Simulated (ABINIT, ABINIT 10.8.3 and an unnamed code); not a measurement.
**CsPbF3 (Pm-3m): Bethe-Salpeter spectra with ABINIT**

Wanted: excitons and ε₂ of CsPbF3 (Pm-3m), with cost.

Program: ABINIT 10.8.3 and the unnamed code. Level of theory: PBEsol and many-body steps on it, plane waves. Results are calculated unless marked as measured.

### 1. Set-up

The structure is cubic, space group Pm-3m (No. 221). The conventional cell has a = 4.775 Å, b = 4.775 Å, c = 4.775 Å, α = 90.00°, β = 90.00°, γ = 90.00°. Cs has 12 F at 3.38 Å nearest. Nearest to Pb lie 6 F at 2.39 Å. F has 2 Pb at 2.39 Å and 4 Cs at 3.38 Å nearest. Farther neighbours and most contacts between anions are not listed.

The cell and positions come from the Crystallography Open Database and are kept as given unless a step says otherwise. Spin-orbit coupling is left out unless a step names it.

### 2. Empty states on the mesh, 2×2×2 mesh, 85 bands

This step: ABINIT 10.8.3; DFT, PBEsol, plane waves, norm-conserving pseudopotentials.

The sums over transitions need many empty states on a uniform mesh; this step solves for them.

Input file run.abi:

```
acell 3*1.0 Angstrom
rprim 
  4.774800000000 0.000000000000 0.000000000000
  0.000000000000 4.774800000000 0.000000000000
  0.000000000000 0.000000000000 4.774800000000
ntypat 3
znucl 55 82 9
natom 5
typat 1 2 3 3 3
xred 
  0.500000000000 0.500000000000 0.500000000000
  0.000000000000 0.000000000000 0.000000000000
  0.500000000000 0.000000000000 0.000000000000
  0.000000000000 0.500000000000 0.000000000000
  0.000000000000 0.000000000000 0.500000000000
pp_dirpath "pseudos"
pseudos "Cs.upf, Pb.upf, F.upf"
ecut 36
ngkpt 2 2 2
nshiftk 1
shiftk 0 0 0
kptopt 1
chksymbreak 0
iscf -2
irdden 1
istwfk *1
nband 85
nbdbuf 6
tolwfr 1e-09
nstep 60
prtvol 0
indata_prefix "in"
outdata_prefix "out"
tmpdata_prefix "tmp"
```

Launch:

```console
OMP_NUM_THREADS=1 mpirun -n 4 abinit run.abi > log
```

Numbers of over 12 decimals in the logs are rounded to 6 here.

The log of the run:

```text
.Version 10.8.3 of ABINIT. v10.8.2 released Aug 2026.

 Symmetries : space group Pm -3 m (#221); Bravais cP (primitive cubic)
[... echo of the input left out ...]
== DATASET  1 ==================================================================
-   mpi_nproc: 4, omp_nthreads: 1 (-1 if OMP is not activated)

--- !DatasetInfo
iteration_state: {dtset: 1, }
dimensions: {natom: 5, nkpt: 4, mband: 85, nsppol: 1, nspinor: 1, nspden: 1, mpw: 7624, }
cutoff_energies: {ecut:  36.0, pawecutdg:  -1.0, }
[...]
1.04235    1.05226    1.07015    1.07015    1.07015    1.07871    1.07871    1.07871
   1.15737    1.15737    1.15737    1.19963    1.22229    1.27187    1.27187    1.27187
   1.29517    1.29517    1.34281    1.34308    1.34847
 prteigrs : prtvol=0 or 1, do not print more k-points.

== END DATASET(S) ==============================================================
================================================================================

 -outvars: echo values of variables after computation  --------
            nband          85
             nkpt           4
          spgroup         221
 [... the other variables as echoed above ...]

 Calculation completed.
```

The job ended after 26 s (4 MPI ranks of Arm Neoverse V1, shared host; peak memory 0.35 GiB; 1.7 min of CPU time).

This step gave:

```
gap                                                           : 2.534 eV
k of the valence top                                          : 0.5, 0.5, 0.5
k of the conduction bottom                                    : 0.5, 0.5, 0.5
least direct gap                                              : 2.534 eV
k points computed                                             : 4
lowest point of the top converged band, above the valence top : 29.26 eV
```

On this mesh the gap is 2.534 eV.

The density comes from a self-consistent run that is not shown.

### 3. Screening, 2×2×2 mesh, 79 bands, screening to 98 eV

The RPA dielectric matrix is built and inverted for each q.

This step: RPA screening on PBEsol, plane waves, norm-conserving pseudopotentials.

Changes to run.abi since step 2:

```diff
@@ -23,10 +23,11 @@
 chksymbreak 0
-iscf -2
-irdden 1
 istwfk *1
-nband 85
-nbdbuf 6
-tolwfr 1e-09
-nstep 60
-prtvol 0
+occopt 1
+irdwfk 1
+optdriver 3
+nband 79
+ecuteps 3.6
+inclvkb 2
+awtr 1
+symchi 1
 indata_prefix "in"
```

The log of the run:

```text
.Version 10.8.3 of ABINIT. v10.8.2 released Aug 2026.

 Symmetries : space group Pm -3 m (#221); Bravais cP (primitive cubic)
[... echo of the input left out ...]
== DATASET  1 ==================================================================
-   mpi_nproc: 4, omp_nthreads: 1 (-1 if OMP is not activated)

--- !DatasetInfo
iteration_state: {dtset: 1, }
dimensions: {natom: 5, nkpt: 4, mband: 79, nsppol: 1, nspinor: 1, nspden: 1, mpw: 7624, }
cutoff_energies: {ecut:  36.0, pawecutdg:  -1.0, }
[...]
--------------------------------------------------------------------------------
[... chi0 elements left out ...]
 For q-point:  0.000010 0.000020 0.000030
  dielectric constant =   4.4437
  dielectric constant without local fields =   5.0498

  Average fulfillment of the sum rule on Im[epsilon] for q-point    1 :     33.72  [%]
[... wings left out ...]
  q-point number  2        q = ( 0.500000, 0.000000, 0.000000) [r.l.u.]
--------------------------------------------------------------------------------
[... chi0 elements left out ...]
  Average fulfillment of the sum rule on Im[epsilon] for q-point    2 :     42.52  [%]

 [... 2 further q-points ...]
```

It took 15 s on 4 MPI ranks; peak memory 0.93 GiB.

This step gave:

* ε∞ with local fields, on this mesh, along the program's q direction: 4.444
* the same without local fields: 5.050
* plasma frequency: 25.66 eV
* plane waves in the screening matrix: 251

Local fields lower ε∞ by 12 %. On a Γ-centred mesh this coarse the value itself is usually too large, while a short band sum pulls it down.

### 4. Self-energy, 2×2×2 mesh, 79 bands, screening to 98 eV

The self-energy is evaluated for the states that the input lists, and the levels follow from it, in one-shot runs by the linearised quasiparticle equation.

This step: G0W0 on PBEsol, plane waves, norm-conserving pseudopotentials.

Changes to run.abi since step 3:

```diff
@@ -26,8 +26,17 @@
 irdwfk 1
-optdriver 3
+optdriver 4
 nband 79
+gwcalctyp 0
+ecutsigx 36
+symsigma 1
+nkptgw 2
+kptgw 
+  0.5000000000 0.5000000000 0.5000000000
+  0.0000000000 0.0000000000 0.0000000000
+bdgw 
+  23 29
+  24 29
 ecuteps 3.6
-inclvkb 2
-awtr 1
-symchi 1
+irdscr 1
+ppmodel 1
 indata_prefix "in"
```

The log of the run:

```text
.Version 10.8.3 of ABINIT. v10.8.2 released Aug 2026.

 Symmetries : space group Pm -3 m (#221); Bravais cP (primitive cubic)
[... echo of the input left out ...]
== DATASET  1 ==================================================================
-   mpi_nproc: 4, omp_nthreads: 1 (-1 if OMP is not activated)

--- !DatasetInfo
iteration_state: {dtset: 1, }
dimensions: {natom: 5, nkpt: 4, mband: 79, nsppol: 1, nspinor: 1, nspden: 1, mpw: 7624, }
cutoff_energies: {ecut:  36.0, pawecutdg:  -1.0, }
[...]
Band     E0 <VxcDFT>   SigX SigC(E0)      Z dSigC/dE  Sig(E)    E-E0       E
[...]
28   8.745  -7.589  -3.327  -2.990   0.860  -0.162  -6.495   1.094   9.839
       29   8.745  -7.589  -3.327  -2.990   0.860  -0.162  -6.495   1.094   9.839

== END DATASET(S) ==============================================================
================================================================================

 -outvars: echo values of variables after computation  --------
           etotal      0.0000000000E+00
            nband          79
             nkpt           4
          spgroup         221
 [... the other variables as echoed above ...]

 Calculation completed.
```

The job ended after 8.1 s (4 MPI ranks; peak memory 0.86 GiB).

Numbers from this step:

| Property | Result |
| --- | --- |
| G0W0 gap on the points computed | 4.208 eV |
| starting gap on the mesh | 2.534 eV |
| k of the valence top | 0.5, 0.5, 0.5 |
| k of the conduction bottom | 0.5, 0.5, 0.5 |
| least direct G0W0 gap on the computed points | 4.208 eV |

The gap on the mesh goes from 2.53 eV to 4.21 eV, a correction of +1.67 eV.

The gap opens by 1.674 eV; the next steps shift the empty bands rigidly by 1.674 eV.

### 5. Excitons

Light makes an electron and a hole together. The Bethe-Salpeter equation adds their screened attraction and their exchange, in a window of bands around the gap.

This step: Bethe-Salpeter equation on PBEsol with a scissors shift, plane waves, norm-conserving pseudopotentials.

Changes to run.abi since step 4:

```diff
@@ -26,17 +26,17 @@
 irdwfk 1
-optdriver 4
-nband 79
-gwcalctyp 0
-ecutsigx 36
-symsigma 1
-nkptgw 2
-kptgw 
-  0.5000000000 0.5000000000 0.5000000000
-  0.0000000000 0.0000000000 0.0000000000
-bdgw 
-  23 29
-  24 29
+optdriver 99
+bs_calctype 1
+mbpt_sciss 1.674 eV
+bs_loband 18
+nband 35
+bs_exchange_term 1
+bs_coulomb_term 11
+bs_coupling 0
+bs_algorithm 1
+bs_freq_mesh 0 10 0.1 eV
+zcut 0.15 eV
 ecuteps 3.6
+ecutwfn 18
+inclvkb 2
 irdscr 1
-ppmodel 1
 indata_prefix "in"
```

The log of the run:

```text
.Version 10.8.3 of ABINIT. v10.8.2 released Aug 2026.

 Symmetries : space group Pm -3 m (#221); Bravais cP (primitive cubic)
[... echo of the input left out ...]
== DATASET  1 ==================================================================
-   mpi_nproc: 4, omp_nthreads: 1 (-1 if OMP is not activated)

--- !DatasetInfo
iteration_state: {dtset: 1, }
dimensions: {natom: 5, nkpt: 4, mband: 35, nsppol: 1, nspinor: 1, nspden: 1, mpw: 2721, }
cutoff_energies: {ecut:  18.0, pawecutdg:  -1.0, }
electrons: {nelect:   5.20000000E+01, charge:   0.00000000E+00, occopt:   1.00000000E+00, tsmear:   1.00000000E-02, }

 Exciton: Calculation of dielectric properties by solving the Bethe-Salpeter equation
 in frequency domain and reciprocal space on a transitions basis set.
 Based on a program developed by L. Reining, V. Olevano, F. Sottile,
 S. Albrecht, and G. Onida. Incorporated in ABINIT by M. Giantomassi.

.Using double precision arithmetic ; gwpc =  8

[... cell and pseudopotentials left out ...]
--------------------------------------------------------------------------------

 ==== K-mesh for the wavefunctions ====
 Number of points in the irreducible wedge :     4
[... list of points left out ...]
 Together with 48 symmetry operations and time-reversal symmetry
 yields     8 points in the full Brillouin Zone.

 ==== Q-mesh for the screening function ====
 Number of points in the irreducible wedge :     4
[... list of points left out ...]
 Together with 48 symmetry operations and time-reversal symmetry
 yields     8 points in the full Brillouin Zone.

 vcoul_init : cutoff-mode = AUXILIARY_FUNCTION
 q-points for optical limit:   1
     1)      0.000010    0.000020    0.000030
 setmesh: FFT mesh size selected  =    25x   25x   25
          total number of points  =        15625

 ==== Fundamental parameters for the solution of the Bethe-Salpeter equation: ====
 Algorithm: Direct diagonalization.
 Dimension of the v, W matrices,  npweps  = 251
 Cutoff for the wavefunctions,    npwwfn  = 2721
 Number of k-points in the IBZ,   nkibz   = 4
 Highest empty band included,     nband   = 35
 === Spin UP ===
 Number of resonant transitions          648
 Lowest occupied state                   18
 Highest occupied state                  26
 Lowest unoccupied state                 27
 Highest unoccupied state                35
 Minimum frequency [eV]           Emin    =   0.00
 Maximum frequency [eV]           Emax    =  10.00
 Frequency step [eV]              dE      =   0.10
 Lorentzian broadening [eV]       eta     =   0.15
 RPA L0 with KS energies and KS wavefunctions
 Scissors operator energy [eV] =          1.67
 Local fields effects (v term) included
 Excitonic effects (W term) included
 Full W_GG' included
 W is read from an external SCR file
 Resonant-only calculation (Hermitian case)

 Calculating epsilon_Macro(q-->0,w), along the following directions:
 q = (  1.436065  0.000000  0.000000) [r.l.u.]
 q = (  0.000000  1.436065  0.000000) [r.l.u.]
 q = (  0.000000  0.000000  1.436065) [r.l.u.]
 q = (  1.436065  0.000000  0.000000) [r.l.u.]
 q = (  0.000000  1.436065  0.000000) [r.l.u.]
 q = (  0.000000  0.000000  1.436065) [r.l.u.]
 Number of electrons calculated from density =   51.9238; Expected =   52.0000
 average of density, n =  0.070681
 r_s =    1.5004
 omega_plasma =   25.6453 [eV]

. Writing resonant excitonic Hamiltonian on file out_BSR; file size=   0.00 [Gb].
 Direct diagonalization of the resonant excitonic Hamiltonian, Matrix size= 648
. Using LAPACK sequential version.
 Excitonic eigenvalues in eV up to n=   32
   3.26517   3.26519   3.26523   5.07758   5.07762   5.07764   5.49909   5.49909
   5.49918   5.99674   5.99684   5.99690   6.53675   6.53681   6.53687   6.53750
   6.53751   6.53760   6.87416   6.87420   6.88580   6.97342   6.97349   6.97353
   7.11210   7.11215   7.11224   7.13691   7.13694   7.13702   7.17193   7.17200

 First excitonic eigenvalue=    3.27 [eV]
 Last  excitonic eigenvalue=   15.92 [eV]

 GW  direct gap       4.21  0.00 [eV]
 EXC direct gap       3.27  0.00 [eV]
 EXC binding energy   0.94  0.00 [eV]

 Excitonic eigenvalues up to the GW energy gap [eV]
  1 (  3.27  0.00)
  2 (  3.27  0.00)
  3 (  3.27  0.00)

 Macroscopic dielectric function:
 omega [eV] <KS_RPA_nlf>  <GW_RPA_nlf>  <BSE>
   0.0000   4.2776   0.0000   3.3251   0.0000   4.2404   0.0000
   0.1000   4.2802   0.0079   3.3258   0.0022   4.2424   0.0061
   0.2000   4.2880   0.0160   3.3280   0.0043   4.2485   0.0122
   0.3000   4.3013   0.0242   3.3315   0.0065   4.2586   0.0185
   0.4000   4.3201   0.0329   3.3366   0.0087   4.2730   0.0249
   0.5000   4.3447   0.0421   3.3431   0.0110   4.2916   0.0316
   0.6000   4.3756   0.0520   3.3512   0.0133   4.3148   0.0386
   0.7000   4.4134   0.0629   3.3608   0.0157   4.3428   0.0460
   0.8000   4.4585   0.0750   3.3721   0.0182   4.3758   0.0540
   0.9000   4.5121   0.0886   3.3850   0.0208   4.4142   0.0625

 Writing KS-RPA macroscopic dielectric function without local fields to file: out_RPA_NLF_MDF
 Writing GW-RPA macroscopic dielectric function without local fields to file: out_GW_NLF_MDF
 Writing EXC Macroscopic dielectric function to file: out_EXC_MDF

== END DATASET(S) ==============================================================
================================================================================

 -outvars: echo values of variables after computation  --------
           etotal      0.0000000000E+00
            nband          35
             nkpt           4
          spgroup         221
 [... the other variables as echoed above ...]

 Calculation completed.
```

It took 16 s on 4 MPI ranks; peak memory 0.44 GiB.

This step gave:

* direct gap of the transition levels: 4.208 eV
* transitions in the window: 648
* first strong exciton (over a fiftieth of the strongest listed): 3.265 eV
* lowest state: 3.265 eV
* binding of the lowest state below the direct gap: 0.9428 eV
* Coulomb term of one mesh cell: 0.9637 eV

The binding is 0.98 times the screened Coulomb term of one mesh cell (0.96 eV), so it is not shown settled.

The lowest state lies at 3.265 eV, 0.943 eV under the direct gap.

Lines within 3 meV are set at the lowest of them, and the highest group, which the list may cut short, is left out. Exciton lines, with heights relative to the strongest:

| position (eV) | lines merged | oscillator strength, relative |
| --- | --- | --- |
| 3.265 | 3 | 100 |
| 5.078 | 3 | 85 |
| 5.499 | 3 | 0.0 |
| 5.997 | 3 | 5.3 |

Mean over the three Cartesian directions of q; broadening 0.15 eV; transition window only. Limits: finite bands, cutoff and mesh; no spin-orbit coupling; coarse k mesh; exciton not shown settled in the k mesh. The ε₂ by photon energy; read off at these points:

| photon energy (eV) | BSE | no electron-hole interaction | Kohn-Sham, no shift |
| --- | --- | --- | --- |
| 0.00 | 0 | 0 | 0 |
| 0.30 | 0.0185 | 0.0065 | 0.0242 |
| 0.70 | 0.046 | 0.0157 | 0.0629 |
| 1.00 | 0.0718 | 0.0235 | 0.104 |
| 1.40 | 0.120 | 0.036 | 0.202 |
| 1.70 | 0.178 | 0.048 | 0.368 |
| 2.10 | 0.323 | 0.0701 | 1.20 |
| 2.40 | 0.571 | 0.0948 | 6.07 |
| 2.80 | 1.78 | 0.151 | 2.72 |
| 3.10 | 8.33 | 0.232 | 0.871 |
| 3.30 | 17.4 | 0.331 | 0.611 |
| 3.40 | 10.2 | 0.407 | 0.561 |
| 3.80 | 1.55 | 1.35 | 0.661 |
| 4.10 | 0.946 | 7.19 | 1.25 |
| 4.50 | 1.28 | 2.39 | 8.48 |
| 4.80 | 3.74 | 0.829 | 6.14 |
| 5.10 | 15.4 | 0.562 | 7.36 |
| 5.20 | 9.55 | 0.551 | 5.60 |
| 5.50 | 2.00 | 0.693 | 1.39 |
| 5.90 | 1.47 | 1.93 | 1.19 |
| 6.20 | 1.35 | 9.90 | 2.46 |
| 6.50 | 4.03 | 5.57 | 2.63 |
| 6.60 | 3.69 | 4.85 | 1.72 |
| 6.90 | 1.47 | 4.87 | 1.54 |
| 7.20 | 0.834 | 1.30 | 1.96 |
| 7.60 | 0.631 | 1.29 | 3.31 |
| 7.90 | 0.416 | 2.46 | 1.36 |
| 8.30 | 1.16 | 1.59 | 1.37 |
| 8.60 | 0.913 | 1.47 | 0.691 |
| 8.90 | 2.06 | 2.08 | 1.08 |
| 9.00 | 1.83 | 2.47 | 1.75 |
| 9.30 | 0.919 | 2.90 | 1.02 |
| 9.70 | 0.653 | 1.91 | 1.74 |
| 10.00 | 1.06 | 1.36 | 1.04 |

### 6. Triplet (no exchange term)

Changes to run.abi since step 5:

```diff
@@ -29,5 +29,5 @@
 mbpt_sciss 1.674 eV
-bs_loband 18
-nband 35
-bs_exchange_term 1
+bs_loband 25
+nband 30
+bs_exchange_term 0
 bs_coulomb_term 11
@@ -35,3 +35,3 @@
 bs_algorithm 1
-bs_freq_mesh 0 10 0.1 eV
+bs_freq_mesh 0 8 0.05 eV
 zcut 0.15 eV
```

The log of the run:

```text
.Version 10.8.3 of ABINIT. v10.8.2 released Aug 2026.

 Symmetries : space group Pm -3 m (#221); Bravais cP (primitive cubic)
[... echo of the input left out ...]
== DATASET  1 ==================================================================
-   mpi_nproc: 4, omp_nthreads: 1 (-1 if OMP is not activated)

--- !DatasetInfo
iteration_state: {dtset: 1, }
dimensions: {natom: 5, nkpt: 4, mband: 30, nsppol: 1, nspinor: 1, nspden: 1, mpw: 2721, }
cutoff_energies: {ecut:  18.0, pawecutdg:  -1.0, }
electrons: {nelect:   5.20000000E+01, charge:   0.00000000E+00, occopt:   1.00000000E+00, tsmear:   1.00000000E-02, }

 Exciton: Calculation of dielectric properties by solving the Bethe-Salpeter equation
 in frequency domain and reciprocal space on a transitions basis set.
 Based on a program developed by L. Reining, V. Olevano, F. Sottile,
 S. Albrecht, and G. Onida. Incorporated in ABINIT by M. Giantomassi.

.Using double precision arithmetic ; gwpc =  8

[... cell and pseudopotentials left out ...]
--------------------------------------------------------------------------------

 ==== K-mesh for the wavefunctions ====
 Number of points in the irreducible wedge :     4
[... list of points left out ...]
 Together with 48 symmetry operations and time-reversal symmetry
 yields     8 points in the full Brillouin Zone.

 ==== Q-mesh for the screening function ====
 Number of points in the irreducible wedge :     4
[... list of points left out ...]
 Together with 48 symmetry operations and time-reversal symmetry
 yields     8 points in the full Brillouin Zone.

 vcoul_init : cutoff-mode = AUXILIARY_FUNCTION
 q-points for optical limit:   1
     1)      0.000010    0.000020    0.000030
 setmesh: FFT mesh size selected  =    25x   25x   25
          total number of points  =        15625
[...]
q = (  0.000000  0.000000  1.436065) [r.l.u.]
 Number of electrons calculated from density =   51.9238; Expected =   52.0000
 average of density, n =  0.070681
 r_s =    1.5004
 omega_plasma =   25.6453 [eV]

. Writing resonant excitonic Hamiltonian on file out_BSR; file size=   0.00 [Gb].
 Direct diagonalization of the resonant excitonic Hamiltonian, Matrix size= 64
. Using LAPACK sequential version.
 Excitonic eigenvalues in eV up to n=   32
   3.08592   3.09156   3.09161   5.00065   5.01337   5.01360   5.52728   5.52729
   5.52733   6.03878   6.03945   6.03995   6.77788   6.81334   6.83089   7.20270
   7.21089   7.21130   7.27190   7.27211   7.27211   7.46219   7.48287   7.51976
   8.00970   8.01335   8.04340   8.11178   8.12109   8.12165   8.12183   8.12503

 First excitonic eigenvalue=    3.09 [eV]
 Last  excitonic eigenvalue=   12.51 [eV]

 GW  direct gap       4.21  0.00 [eV]
 EXC direct gap       3.09  0.00 [eV]
 EXC binding energy   1.12  0.00 [eV]

 Excitonic eigenvalues up to the GW energy gap [eV]
  1 (  3.09  0.00)
  2 (  3.09  0.00)
  3 (  3.09  0.00)

 Macroscopic dielectric function:
 omega [eV] <KS_RPA_nlf>  <GW_RPA_nlf>  <BSE>
   0.0000   3.5637   0.0000   2.7311   0.0000   3.5804   0.0000
   0.0500   3.5644   0.0038   2.7312   0.0010   3.5810   0.0033
   0.1000   3.5662   0.0076   2.7317   0.0020   3.5826   0.0066
[...]
0.4000   3.6045   0.0316   2.7416   0.0080   3.6160   0.0273
   0.4500   3.6156   0.0359   2.7444   0.0090   3.6256   0.0310

 Writing KS-RPA macroscopic dielectric function without local fields to file: out_RPA_NLF_MDF
 Writing GW-RPA macroscopic dielectric function without local fields to file: out_GW_NLF_MDF
 Writing EXC Macroscopic dielectric function to file: out_EXC_MDF

== END DATASET(S) ==============================================================
================================================================================

 -outvars: echo values of variables after computation  --------
           etotal      0.0000000000E+00
            nband          30
             nkpt           4
          spgroup         221
 [... the other variables as echoed above ...]

 Calculation completed.
```

The job ended after 4.6 s (4 MPI ranks; peak memory 0.19 GiB; 18 s of CPU time).

The lowest triplet lies at 3.086 eV; without spin-orbit coupling triplets are dark, so no spectrum is read.

(Continued in part 2 of 3.)

[Paths, hosts, dates, memory and timing lines, banners, echoed tables and standing remarks are left out of the program output.]

[Logs are printed without paths, hosts, clocks, repeated set-up lines and the standing remarks that a program may print on its own settings, such as how far it seeks lower states.]

[Runs of the session that timed out or met a known fault of the program may be left out.]

[Hosts, paths, dates, database ids (printed as entryN), source tags and the programs' standing remarks are cut or masked in the printed files.]

[G0W0 gaps are taken among the corrected bands and points alone; a level outside them can change the order at an edge.]

[Where the unnamed code stands beside ABINIT at settings called matched, ABINIT's density can come from a denser mesh and the files from another edition; pairs whose starting gaps differed by over 0.03 eV were left out, so agreement reads better than it is.]
